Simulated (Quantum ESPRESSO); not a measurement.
# Magnetic state of BaMn2As2 from several starts

Does BaMn2As2 prefer parallel or opposed moments, or none?

Main program and level: Quantum ESPRESSO 7.5; PBEsol; plane waves with GBRV 1.5 PBEsol potentials, no spin-orbit coupling.

**Measured values to reproduce.**

For BaMn2As2, tetragonal ThCr2Si2-type (bulk crystal), “Pressure Induced Metallization of BaMn2As2” (2011, arxiv:1110.4969) quotes earlier work: moment (local ordered moment per Mn) about 3.88 μB [literature value quoted in the introduction, from another sample].

Report form: the programs' logs are mostly left out.

## 1. Starting point

It takes space group I4/mmm (No. 139, tetragonal). Conventional cell: a = 4.264 Å, b = 4.264 Å, c = 13.381 Å, α = 90.00°, β = 90.00°, γ = 90.00°. Nearest to Ba lie 8 As at 3.54 Å. Nearest to Mn lie 4 As at 2.61 Å. Nearest to As lie 4 Mn at 2.61 Å and 4 Ba at 3.54 Å. Farther neighbours are not listed.

The cell comes from Materials Project 2023-11-01, a database of computed structures, and need not be the stable phase.

## 2. Run 1 (ferro ++)

The signs are those of the starting moments on the seeded atoms, the atoms that are given a moment.

Contents of pw.in:

```
&CONTROL
  calculation = 'scf'
  prefix = 'pwscf'
  outdir = './tmp'
  pseudo_dir = './pseudo'
  disk_io = 'nowf'
/
&SYSTEM
  ibrav = 0
  nat = 5
  ntyp = 3
  ecutwfc = 40
  ecutrho = 280
  nbnd = 38
  occupations = 'smearing'
  smearing = 'fd'
  degauss = 0.00999582
  nspin = 2
  starting_magnetization(1) = 0
  starting_magnetization(2) = 0.2333
  starting_magnetization(3) = 0
/
&ELECTRONS
  conv_thr = 1d-08
  electron_maxstep = 150
  mixing_beta = 0.3
/
ATOMIC_SPECIES
Ba    137.3270 ba_pbesol_v1.uspp.F.UPF
Mn     54.9380 mn_pbesol_v1.5.uspp.F.UPF
As     74.9216 as_pbesol_v1.uspp.F.UPF
CELL_PARAMETERS bohr
  -4.0285932776    4.0285932776   12.6431852819
   4.0285932776   -4.0285932776   12.6431852819
   4.0285932776    4.0285932776  -12.6431852819
ATOMIC_POSITIONS crystal
Ba      0.0000000000    0.0000000000    0.0000000000
Mn      0.7500000000    0.2500000000    0.5000000000
Mn      0.2500000000    0.7500000000    0.5000000000
As      0.6380767200    0.6380767200    0.0000000000
As      0.3619232800    0.3619232800    0.0000000000
K_POINTS automatic
10 10 10 0 0 0
```

The run is started by

```bash
OMP_NUM_THREADS=1 mpirun -n 4 pw.x -nk 4 -in pw.in > pw.out
```

Run time: 5.8 min. Hardware: 4 MPI ranks of Intel Xeon Platinum 8259CL at 2.50GHz (Skylake/Cascade Lake), shared host; peak memory 1.3 GiB.

Spin moment in the atom's sphere by atom:

```
atom  spin moment in the atom's sphere (μB)
 Ba1                                   0.05
 Mn2                                   3.60
 Mn3                                   3.60
 As4                                  -0.07
 As5                                  -0.07
```

Numbers from this step:

```
smearing term TS       : 0.2659 eV
magnetization          : 7.754 μB
absolute magnetization : 8.143 μB
final state            : ferromagnetic
```

## 3. Run 2, typed as antiferro +−

pw.in: that of step 2 with these lines changed.

```diff
@@ -10,6 +10,6 @@
   nat = 5
-  ntyp = 3
+  ntyp = 4
   ecutwfc = 40
   ecutrho = 280
-  nbnd = 38
+  nbnd = 34
   occupations = 'smearing'
@@ -20,3 +20,4 @@
   starting_magnetization(2) = 0.2333
-  starting_magnetization(3) = 0
+  starting_magnetization(3) = -0.2333
+  starting_magnetization(4) = 0
 /
@@ -29,3 +30,4 @@
 Ba    137.3270 ba_pbesol_v1.uspp.F.UPF
-Mn     54.9380 mn_pbesol_v1.5.uspp.F.UPF
+Mn1    54.9380 mn_pbesol_v1.5.uspp.F.UPF
+Mn2    54.9380 mn_pbesol_v1.5.uspp.F.UPF
 As     74.9216 as_pbesol_v1.uspp.F.UPF
@@ -37,4 +39,4 @@
 Ba      0.0000000000    0.0000000000    0.0000000000
-Mn      0.7500000000    0.2500000000    0.5000000000
-Mn      0.2500000000    0.7500000000    0.5000000000
+Mn1     0.7500000000    0.2500000000    0.5000000000
+Mn2     0.2500000000    0.7500000000    0.5000000000
 As      0.6380767200    0.6380767200    0.0000000000
```

It took 6.2 min on 4 MPI ranks; peak memory 1.3 GiB.

Spin moment in the atom's sphere by atom:

```
atom  spin moment in the atom's sphere (μB)
 Ba1                                   0.00
 Mn2                                   3.68
 Mn3                                  -3.68
 As4                                   0.00
 As5                                   0.00
```

Numbers from this step:

```yaml
smearing_term_ts: 0.06058 eV
magnetization: 0 μB
absolute_magnetization: 8.225 μB
final_state: antiferromagnetic
```

## 4. Start 3: no spin polarisation

Contents of pw.in:

```
&CONTROL
  calculation = 'scf'
  prefix = 'pwscf'
  outdir = './tmp'
  pseudo_dir = './pseudo'
  disk_io = 'nowf'
/
&SYSTEM
  ibrav = 0
  nat = 5
  ntyp = 3
  ecutwfc = 40
  ecutrho = 280
  nbnd = 34
  occupations = 'smearing'
  smearing = 'fd'
  degauss = 0.00999582
/
&ELECTRONS
  conv_thr = 1d-08
  electron_maxstep = 150
  mixing_beta = 0.3
/
ATOMIC_SPECIES
Ba    137.3270 ba_pbesol_v1.uspp.F.UPF
Mn     54.9380 mn_pbesol_v1.5.uspp.F.UPF
As     74.9216 as_pbesol_v1.uspp.F.UPF
CELL_PARAMETERS bohr
  -4.0285932776    4.0285932776   12.6431852819
   4.0285932776   -4.0285932776   12.6431852819
   4.0285932776    4.0285932776  -12.6431852819
ATOMIC_POSITIONS crystal
Ba      0.0000000000    0.0000000000    0.0000000000
Mn      0.7500000000    0.2500000000    0.5000000000
Mn      0.2500000000    0.7500000000    0.5000000000
As      0.6380767200    0.6380767200    0.0000000000
As      0.3619232800    0.3619232800    0.0000000000
K_POINTS automatic
10 10 10 0 0 0
```

It took 2.8 min on 4 MPI ranks; peak memory 0.86 GiB; 11 min of CPU time.

Read from the output:

| Item | Value |
| --- | --- |
| smearing term TS | 0.5458 eV |
| final state | non-magnetic (no spin polarisation) |

## 5. Energies of the orders

An order is kept where moments of 0.15 μB or more survive with the typed signs; meshes match where a doubled cell samples the same k points as the first cell.

Orders:

```
               start        final state  typed order kept  energy over the lowest (meV a seeded atom)  largest site moment (μB)  net moment (μB a cell of the first run)  mesh matched  CPU time (s)
            ferro ++      ferromagnetic               yes                                       323.1                     3.598                                    7.754           yes          1403
        antiferro +-  antiferromagnetic               yes                                           0                     3.681                                        0           yes          1478
no spin polarisation       non-magnetic                 -                                        1119                         0                                        0           yes         666.5
```

## 6. The lowest state again, with its states saved

Contents of pw.in:

```
&CONTROL
  calculation = 'scf'
  prefix = 'pwscf'
  outdir = './tmp'
  pseudo_dir = './pseudo'
  disk_io = 'low'
/
&SYSTEM
  ibrav = 0
  celldm(1) = 8
  nat = 5
  ntyp = 4
  ecutwfc = 40
  ecutrho = 280
  nbnd = 38
  occupations = 'smearing'
  smearing = 'fd'
  degauss = 0.00999582
  nspin = 2
  starting_magnetization(1) = 0
  starting_magnetization(2) = 0.2333
  starting_magnetization(3) = -0.2333
  starting_magnetization(4) = 0
/
&ELECTRONS
  conv_thr = 1d-08
  electron_maxstep = 150
  mixing_beta = 0.3
/
ATOMIC_SPECIES
Ba    137.3270 ba_pbesol_v1.uspp.F.UPF
Mn1    54.9380 mn_pbesol_v1.5.uspp.F.UPF
Mn2    54.9380 mn_pbesol_v1.5.uspp.F.UPF
As     74.9216 as_pbesol_v1.uspp.F.UPF
CELL_PARAMETERS alat
  -0.5035741596993    0.5035741596993    1.5803981602362
   0.5035741596993   -0.5035741596993    1.5803981602362
   0.5035741596993    0.5035741596993   -1.5803981602362
ATOMIC_POSITIONS crystal
Ba      0.0000000000    0.0000000000    0.0000000000
Mn1     0.7500000000    0.2500000000    0.5000000000
Mn2     0.2500000000    0.7500000000    0.5000000000
As      0.6380767200    0.6380767200    0.0000000000
As      0.3619232800    0.3619232800    0.0000000000
K_POINTS automatic
10 10 10 0 0 0
```

Wall time 5.9 min (4 MPI ranks); peak memory 1.3 GiB.

Read from the output:

| Item | Value |
| --- | --- |
| smearing term TS | 0.06059 eV |
| magnetization | 0 μB |
| absolute magnetization | 8.225 μB |
| final state | antiferromagnetic |
| largest moment | 3.681 μB |

## 7. Löwdin moments

projwfc.x projects the saved states on orthogonalised atomic orbitals of the pseudopotential files.

It took 5.6 s on 4 MPI ranks; peak memory 0.42 GiB.

```
atom  moment in the sphere (μB)  Löwdin moment (μB)  Löwdin charge (e)
 Ba1                      0.000               0.000             10.056
 Mn2                      3.681               4.114             15.166
 Mn3                     -3.681              -4.114             15.166
 As4                      0.000               0.000              4.766
 As5                      0.000               0.000              4.766
```

## 8. Outcome

```
lowest state found      : antiferromagnetic (from antiferro +-)
largest site moment     : 3.68 μB
next state with moments : ferromagnetic, 323 meV a seeded atom higher
state without moments   : 1119 meV a seeded atom higher
```

What this shows: The smearing terms TS of the orders run from 30 to 133 meV a seeded atom, so the differences would change at a smaller width: an order with a larger TS is lowered more by the smearing. The largest moment reads 3.68 μB in the sphere and 4.11 μB by Löwdin projection; a site moment hangs on how space is shared out. Only these 3 starts were compared; other wavevectors, canted and longer-period orders were not. A computed site moment is spin alone and hangs on the region that is counted: the program's spheres do not touch and miss the tail of the moment. Measured moments hold any orbital part as well, and belong to the order of the sample, which need not be the order of this run. Energies are free energies at an electronic temperature of 1580 K, which lowers moments and differences where the moments are itinerant.

Comparison with the measured values:

```
        quantity  measured  in the sphere         Löwdin
moment (Mn) (μB)      3.88  3.68 (-5.1 %)  4.11 (+6.0 %)
```

Measured values from arxiv:1110.4969 (2011).

**Verdict.** For the moment, of the levels listed nearest comes in the sphere (-5.1 %) and farthest Löwdin (+6.0 %). No cell relaxation is part of this session.

[Logs and program files are shortened in this print: banners, set-up blocks, solver, clock and traceback lines can be left out without a mark of their own.]

[Logs are printed without paths, hosts, clocks, repeated set-up lines and the standing remarks that a program may print on its own settings, such as how far it seeks lower states.]

[Hosts, paths, dates, database ids (printed as entryN), source tags and the programs' standing remarks are cut or masked in the printed files.]

[Where a cell is said to come from a database of computed structures, the database is the Materials Project.]
